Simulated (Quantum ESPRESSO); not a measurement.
# Gd2SO2: parallel and opposed starts

Does Gd2SO2 prefer parallel or opposed moments, or none?

Program: Quantum ESPRESSO 7.5. Level of theory: PBE with U = 4.8 eV on Gd f (atomic projectors); plane waves with SSSP 1.3 efficiency PBE potentials, no spin-orbit coupling. Results are calculated unless marked as measured.

Most raw output is cut from this account.

### Step 1. Starting point

It takes space group P-3m1 (No. 164, trigonal). The conventional cell has a = 3.851 Å, b = 3.851 Å, c = 6.664 Å, α = 90.00°, β = 90.00°, γ = 120.00°. Nearest to Gd lie 4 O at 2.33 to 2.40 Å and 3 S at 2.85 Å. S has 6 Gd at 2.85 Å nearest. Nearest to O lie 4 Gd at 2.33 to 2.40 Å. Farther neighbours and most contacts between anions are not listed.

Coordinates:

```cif
data_structure
_symmetry_space_group_name_H-M 'P 1'
_symmetry_Int_Tables_number 1
_cell_length_a 3.8510
_cell_length_b 3.8510
_cell_length_c 6.6640
_cell_angle_alpha 90.000
_cell_angle_beta 90.000
_cell_angle_gamma 120.000
_cell_volume 85.59
loop_
_atom_site_label
_atom_site_type_symbol
_atom_site_fract_x
_atom_site_fract_y
_atom_site_fract_z
_atom_site_occupancy
Gd1 Gd 0.66667 0.33333 0.26800 1
Gd2 Gd 0.33333 0.66667 0.73200 1
S3 S 0.00000 0.00000 0.00000 1
O4 O 0.33333 0.66667 0.37200 1
O5 O 0.66667 0.33333 0.62800 1
```

The cell comes from the Crystallography Open Database.

### Step 2. Start 1: ferro ++

The signs are those of the starting moments on the seeded atoms, the atoms that are given a moment.

Contents of pw.in:

```
&CONTROL
  calculation = 'scf'
  prefix = 'pwscf'
  outdir = './tmp'
  pseudo_dir = './pseudo'
  disk_io = 'nowf'
/
&SYSTEM
  ibrav = 0
  celldm(1) = 8
  nat = 5
  ntyp = 3
  ecutwfc = 55
  ecutrho = 440
  nbnd = 44
  occupations = 'smearing'
  smearing = 'fd'
  degauss = 0.00367493
  nspin = 2
  starting_magnetization(1) = 0.3889
  starting_magnetization(2) = 0
  starting_magnetization(3) = 0
/
&ELECTRONS
  conv_thr = 1d-08
  electron_maxstep = 150
  mixing_beta = 0.3
/
ATOMIC_SPECIES
Gd    157.2500 Gd.paw.z_18.atompaw.wentzcovitch.v1.2.upf
S      32.0600 s_pbe_v1.4.uspp.F.UPF
O      15.9990 O.pbe-n-kjpaw_psl.0.1.UPF
CELL_PARAMETERS alat
   0.9096669132417    0.0000000000000    0.0000000000000
  -0.4548334566209    0.7877946558557    0.0000000000000
   0.0000000000000    0.0000000000000    1.5741418618133
ATOMIC_POSITIONS crystal
Gd      0.6666666667    0.3333333333    0.2680000000
Gd      0.3333333333    0.6666666667    0.7320000000
S       0.0000000000    0.0000000000    0.0000000000
O       0.3333333333    0.6666666667    0.3720000000
O       0.6666666667    0.3333333333    0.6280000000
K_POINTS automatic
6 6 6 0 0 0
HUBBARD {atomic}
U Gd-4f 4.8000
```

The run is started by

```bash
$ OMP_NUM_THREADS=1 mpirun -n 4 pw.x -nk 4 -in pw.in > pw.out
```

The job ended after 89 s (4 MPI ranks of Intel Xeon Platinum 8375C at 2.90GHz (Ice Lake), shared host; peak memory 1.5 GiB; 5.9 min of CPU time).

Spin moment in the atom's sphere by atom:

```
atom  spin moment in the atom's sphere (μB)
 Gd1                                   6.86
 Gd2                                   6.86
  S3                                  -0.03
  O4                                  -0.04
  O5                                  -0.04
```

Numbers from this step:

| Item | Value |
| --- | --- |
| smearing term TS | 2.81e-12 eV |
| magnetization | 14 μB |
| absolute magnetization | 14.23 μB |
| final state | ferromagnetic |

Spin density in the ac plane at fractional y = 0.333, with atoms of Gd and O within 0.2 Å of it.

Ten even steps from '0' (0 e/Å³) to '9' (10 e/Å³), each cell a mean:
```
00000000000000
00000000000000
00000000000000
00000000000000
00000000000000
00000000000000
00000000000000
00000000000000
00000000000000
00000000000000
00000000000000
00000000000000
00000000000000
00000000000000
00000000000000
00000000233100
00000002686300
00000002798300
00000001465200
00000000121000
00000000000000
00000000000000
00000000000000
00000000000000
```
Columns run along a (3.9 Å), rows up along c (6.7 Å). Atoms in or near the plane, at fractional coordinates: Gd at (0.67, 0.27), O at (0.67, 0.63).

Valence density in the ac plane at fractional y = 0.333, with atoms of Gd and O within 0.2 Å of it. It is the smooth field of the valence electrons, not physical close to the nuclei.

Values in e/Å³, 24 rows by 14 columns, each cell a mean:
```
 0  0  0  0  0  0  0  0  0  0  0  0  0  0
 0  0  0  0  0  0  0  0  0  0  0  0  0  0
 0  0  0  0  0  0  0  0  0  0  0  0  0  0
 0  0  0  0  0  0  0  0  0  0  0  0  0  0
 0  0  0  0  0  0  0  0  0  0  0  0  0  0
 0  0  0  0  0  0  0  0  0  1  0  0  0  0
 0  0  0  0  0  0  0  1  1  2  2  1  0  0
 0  0  0  0  0  0  1  2  4  5  4  2  1  0
 0  0  0  0  0  0  1  2  5  6  6  3  1  0
 0  0  0  0  0  0  1  2  4  6  5  2  1  0
 0  0  0  0  0  0  0  1  2  3  2  1  0  0
 0  0  0  0  0  0  0  0  1  1  1  0  0  0
 0  0  0  0  0  0  0  0  0  0  0  0  0  0
 0  0  0  0  0  0  0  0  1  1  1  0  0  0
 0  0  0  0  0  0  0  1  2  2  2  1  0  0
 0  0  0  0  0  0  1  2  5  7  5  3  1  0
 0  0  0  0  0  0  1  5  9 12 10  6  2  1
 0  0  0  0  0  0  2  5 10 13 11  6  2  1
 0  0  0  0  0  0  1  4  7 10  8  5  2  0
 0  0  0  0  0  0  1  2  4  5  4  2  1  0
 0  0  0  0  0  0  0  1  1  1  1  1  0  0
 0  0  0  0  0  0  0  0  0  0  0  0  0  0
 0  0  0  0  0  0  0  0  0  0  0  0  0  0
 0  0  0  0  0  0  0  0  0  0  0  0  0  0
```
Columns run along a (3.9 Å), rows up along c (6.7 Å). Atoms in or near the plane, at fractional coordinates: Gd at (0.67, 0.27), O at (0.67, 0.63).

### Step 3. Run 2 (antiferro +−)

pw.in: that of step 2 with these lines changed.

```diff
@@ -11,6 +11,6 @@
   nat = 5
-  ntyp = 3
+  ntyp = 4
   ecutwfc = 55
   ecutrho = 440
-  nbnd = 44
+  nbnd = 37
   occupations = 'smearing'
@@ -20,4 +20,5 @@
   starting_magnetization(1) = 0.3889
-  starting_magnetization(2) = 0
+  starting_magnetization(2) = -0.3889
   starting_magnetization(3) = 0
+  starting_magnetization(4) = 0
 /
@@ -29,3 +30,4 @@
 ATOMIC_SPECIES
-Gd    157.2500 Gd.paw.z_18.atompaw.wentzcovitch.v1.2.upf
+Gd1   157.2500 Gd.paw.z_18.atompaw.wentzcovitch.v1.2.upf
+Gd2   157.2500 Gd.paw.z_18.atompaw.wentzcovitch.v1.2.upf
 S      32.0600 s_pbe_v1.4.uspp.F.UPF
@@ -37,4 +39,4 @@
 ATOMIC_POSITIONS crystal
-Gd      0.6666666667    0.3333333333    0.2680000000
-Gd      0.3333333333    0.6666666667    0.7320000000
+Gd1     0.6666666667    0.3333333333    0.2680000000
+Gd2     0.3333333333    0.6666666667    0.7320000000
 S       0.0000000000    0.0000000000    0.0000000000
@@ -45,2 +47,3 @@
 HUBBARD {atomic}
-U Gd-4f 4.8000
+U Gd1-4f 4.8000
+U Gd2-4f 4.8000
```

Wall time 1.8 min (4 MPI ranks); peak memory 1.6 GiB; 7.2 min of CPU time.

Spin moment in the atom's sphere by atom:

```
atom  spin moment in the atom's sphere (μB)
 Gd1                                   6.86
 Gd2                                  -6.86
  S3                                   0.00
  O4                                  -0.02
  O5                                   0.02
```

Numbers from this step:

```yaml
smearing_term_ts: 8.36e-15 eV
magnetization: 0 μB
absolute_magnetization: 14.21 μB
final_state: antiferromagnetic
```

Spin density in the ac plane at fractional y = 0.333, with atoms of Gd and O within 0.2 Å of it.

Values in e/Å³, 24 rows by 14 columns, each cell a mean:
```
 0  0  0  0  0  0  0  0  0  0  0  0  0  0
 0  0  0  0  0  0  0  0  0  0  0  0  0  0
 0  0  0  0  0  0  0  0  0  0  0  0  0  0
 0  0  0  0  0  0  0  0  0  0  0  0  0  0
 0  0  0  0  0  0  0  0  0  0  0  0  0  0
 0  0  0  0  0  0  0  0  0  0  0  0  0  0
 0  0  0  0  0  0  0  0  0  0  0  0  0  0
 0  0  0  0  0  0  0  0  0  0  0  0  0  0
 0  0  0  0  0  0  0  0  0  0  0  0  0  0
 0  0  0  0  0  0  0  0  0  0  0  0  0  0
 0  0  0  0  0  0  0  0  0  0  0  0  0  0
 0  0  0  0  0  0  0  0  0  0  0  0  0  0
 0  0  0  0  0  0  0  0  0  0  0  0  0  0
 0  0  0  0  0  0  0  0  0  0  0  0  0  0
 0  0  0  0  0  0  0  0  1  1  1  0  0  0
 0  0  0  0  0  0  0  1  3  4  3  1  0  0
 0  0  0  0  0  0  0  2  6  9  7  3  1  0
 0  0  0  0  0  0  1  3  7 10  8  4  1  0
 0  0  0  0  0  0  0  2  5  7  5  2  0  0
 0  0  0  0  0  0  0  1  2  3  2  1  0  0
 0  0  0  0  0  0  0  0  0  0  0  0  0  0
 0  0  0  0  0  0  0  0  0  0  0  0  0  0
 0  0  0  0  0  0  0  0  0  0  0  0  0  0
 0  0  0  0  0  0  0  0  0  0  0  0  0  0
```
Columns run along a (3.9 Å), rows up along c (6.7 Å). Atoms in or near the plane, at fractional coordinates: Gd at (0.67, 0.27), O at (0.67, 0.63).

Valence density in the ac plane at fractional y = 0.333, with atoms of Gd and O within 0.2 Å of it. It is the smooth field of the valence electrons, not physical close to the nuclei.

Values in e/Å³, 24 rows by 14 columns, each cell a mean:
```
 0  0  0  0  0  0  0  0  0  0  0  0  0  0
 0  0  0  0  0  0  0  0  0  0  0  0  0  0
 0  0  0  0  0  0  0  0  0  0  0  0  0  0
 0  0  0  0  0  0  0  0  0  0  0  0  0  0
 0  0  0  0  0  0  0  0  0  0  0  0  0  0
 0  0  0  0  0  0  0  0  0  1  0  0  0  0
 0  0  0  0  0  0  0  1  1  2  2  1  0  0
 0  0  0  0  0  0  1  2  4  5  4  2  1  0
 0  0  0  0  0  0  1  2  5  6  6  3  1  0
 0  0  0  0  0  0  1  2  4  6  5  2  1  0
 0  0  0  0  0  0  0  1  2  3  2  1  0  0
 0  0  0  0  0  0  0  0  1  1  1  0  0  0
 0  0  0  0  0  0  0  0  0  0  0  0  0  0
 0  0  0  0  0  0  0  0  1  1  1  0  0  0
 0  0  0  0  0  0  0  1  2  2  2  1  0  0
 0  0  0  0  0  0  1  2  5  7  5  3  1  0
 0  0  0  0  0  0  1  5  9 12 10  6  2  1
 0  0  0  0  0  0  2  5 10 13 11  6  2  1
 0  0  0  0  0  0  1  4  7 10  8  5  2  0
 0  0  0  0  0  0  1  2  4  5  4  2  1  0
 0  0  0  0  0  0  0  1  1  1  1  1  0  0
 0  0  0  0  0  0  0  0  0  0  0  0  0  0
 0  0  0  0  0  0  0  0  0  0  0  0  0  0
 0  0  0  0  0  0  0  0  0  0  0  0  0  0
```
Columns run along a (3.9 Å), rows up along c (6.7 Å). Atoms in or near the plane, at fractional coordinates: Gd at (0.67, 0.27), O at (0.67, 0.63).

### Step 4. Run 3, typed as no spin polarisation

Contents of pw.in:

```
&CONTROL
  calculation = 'scf'
  prefix = 'pwscf'
  outdir = './tmp'
  pseudo_dir = './pseudo'
  disk_io = 'nowf'
/
&SYSTEM
  ibrav = 0
  celldm(1) = 8
  nat = 5
  ntyp = 3
  ecutwfc = 55
  ecutrho = 440
  nbnd = 37
  occupations = 'smearing'
  smearing = 'fd'
  degauss = 0.00367493
/
&ELECTRONS
  conv_thr = 1d-08
  electron_maxstep = 150
  mixing_beta = 0.3
/
ATOMIC_SPECIES
Gd    157.2500 Gd.paw.z_18.atompaw.wentzcovitch.v1.2.upf
S      32.0600 s_pbe_v1.4.uspp.F.UPF
O      15.9990 O.pbe-n-kjpaw_psl.0.1.UPF
CELL_PARAMETERS alat
   0.9096669132417    0.0000000000000    0.0000000000000
  -0.4548334566209    0.7877946558557    0.0000000000000
   0.0000000000000    0.0000000000000    1.5741418618133
ATOMIC_POSITIONS crystal
Gd      0.6666666667    0.3333333333    0.2680000000
Gd      0.3333333333    0.6666666667    0.7320000000
S       0.0000000000    0.0000000000    0.0000000000
O       0.3333333333    0.6666666667    0.3720000000
O       0.6666666667    0.3333333333    0.6280000000
K_POINTS automatic
6 6 6 0 0 0
HUBBARD {atomic}
U Gd-4f 4.8000
```

Wall time 75 s (4 MPI ranks); peak memory 1.3 GiB.

This step gave:

```
smearing term TS : 0.4338 eV
final state      : non-magnetic (no spin polarisation)
```

### Step 5. Energies of the orders

An order is kept where moments of 0.15 μB or more survive with the typed signs; meshes match where a doubled cell samples the same k points as the first cell.

Orders:

```
               start        final state  typed order kept  energy over the lowest (meV a seeded atom)  largest site moment (μB)  net moment (μB a cell of the first run)  mesh matched  CPU time (s)
            ferro ++      ferromagnetic               yes                                        2.59                     6.862                                       14           yes         354.8
        antiferro +-  antiferromagnetic               yes                                           0                     6.864                                        0           yes         430.1
no spin polarisation       non-magnetic                 -                                       14542                         0                                        0           yes           298
```

### Step 6. The lowest state again, with its states saved

Contents of pw.in:

```
&CONTROL
  calculation = 'scf'
  prefix = 'pwscf'
  outdir = './tmp'
  pseudo_dir = './pseudo'
  disk_io = 'low'
/
&SYSTEM
  ibrav = 0
  celldm(1) = 8
  nat = 5
  ntyp = 4
  ecutwfc = 55
  ecutrho = 440
  nbnd = 41
  occupations = 'smearing'
  smearing = 'fd'
  degauss = 0.00367493
  nspin = 2
  starting_magnetization(1) = 0.3889
  starting_magnetization(2) = -0.3889
  starting_magnetization(3) = 0
  starting_magnetization(4) = 0
/
&ELECTRONS
  conv_thr = 1d-08
  electron_maxstep = 150
  mixing_beta = 0.3
/
ATOMIC_SPECIES
Gd1   157.2500 Gd.paw.z_18.atompaw.wentzcovitch.v1.2.upf
Gd2   157.2500 Gd.paw.z_18.atompaw.wentzcovitch.v1.2.upf
S      32.0600 s_pbe_v1.4.uspp.F.UPF
O      15.9990 O.pbe-n-kjpaw_psl.0.1.UPF
CELL_PARAMETERS alat
   0.9096669132417    0.0000000000000    0.0000000000000
  -0.4548334566209    0.7877946558557    0.0000000000000
   0.0000000000000    0.0000000000000    1.5741418618133
ATOMIC_POSITIONS crystal
Gd1     0.6666666667    0.3333333333    0.2680000000
Gd2     0.3333333333    0.6666666667    0.7320000000
S       0.0000000000    0.0000000000    0.0000000000
O       0.3333333333    0.6666666667    0.3720000000
O       0.6666666667    0.3333333333    0.6280000000
K_POINTS automatic
6 6 6 0 0 0
HUBBARD {atomic}
U Gd1-4f 4.8000
U Gd2-4f 4.8000
```

Elapsed: 1.9 min, on 4 MPI ranks; peak memory 1.6 GiB.

This step gave:

```yaml
smearing_term_ts: 5.76e-15 eV
magnetization: 0 μB
absolute_magnetization: 14.21 μB
final_state: antiferromagnetic
largest_moment: 6.864 μB
```

### Step 7. Löwdin moments

projwfc.x projects the saved states on orthogonalised atomic orbitals of the pseudopotential files.

Wall time 7 s (4 MPI ranks); peak memory 0.47 GiB; 27 s of CPU time.

```
atom  moment in the sphere (μB)  Löwdin moment (μB)  Löwdin charge (e)
 Gd1                      6.864               6.923             17.620
 Gd2                     -6.864              -6.923             17.620
  S3                      0.000               0.000              6.135
  O4                     -0.024              -0.012              6.278
  O5                      0.024               0.012              6.278
```

### Step 8. Occupations of the corrected shells in the lowest state

Occupations of the Hubbard shells:

```
block  type  shell  spin  electrons                         occupation numbers
    1   Gd1     4f    up      7.001  0.999 1.000 1.000 1.000 1.000 1.000 1.000
    1   Gd1     4f  down     0.0703  0.006 0.008 0.008 0.008 0.010 0.010 0.020
    2   Gd2     4f    up     0.0703  0.006 0.008 0.008 0.008 0.010 0.010 0.020
    2   Gd2     4f  down      7.001  0.999 1.000 1.000 1.000 1.000 1.000 1.000
```

### Step 9. Results

- lowest state found: antiferromagnetic (from antiferro +-)
- largest site moment: 6.86 μB
- next state with moments: ferromagnetic, 2.59 meV a seeded atom higher
- state without moments (under the same U): 14542 meV a seeded atom higher

What this shows: The two lowest states lie so close that the mesh, the smearing, the functional or spin–orbit coupling could swap them. Under a U the spinless run pays the Hubbard penalty of a partly filled shell, so its energy overstates what forming the moments gains. The largest moment reads 6.86 μB in the sphere and 6.92 μB by Löwdin projection; a site moment hangs on how space is shared out. Only these 3 starts were compared; other wavevectors, canted and longer-period orders were not. The 4f shell is half filled, so the spin-only picture is fair. In another run degenerate orbitals of a corrected shell are partly filled, so under the U its energy may be too high.

[Logs and program files are shortened in this print: banners, set-up blocks, solver, clock and traceback lines can be left out without a mark of their own.]

[Logs are printed without paths, hosts, clocks, repeated set-up lines and the standing remarks that a program may print on its own settings, such as how far it seeks lower states.]

[Hosts, paths, dates, database ids (printed as entryN), source tags and the programs' standing remarks are cut or masked in the printed files.]

[Where a cell is said to come from a database of computed structures, the database is the Materials Project.]
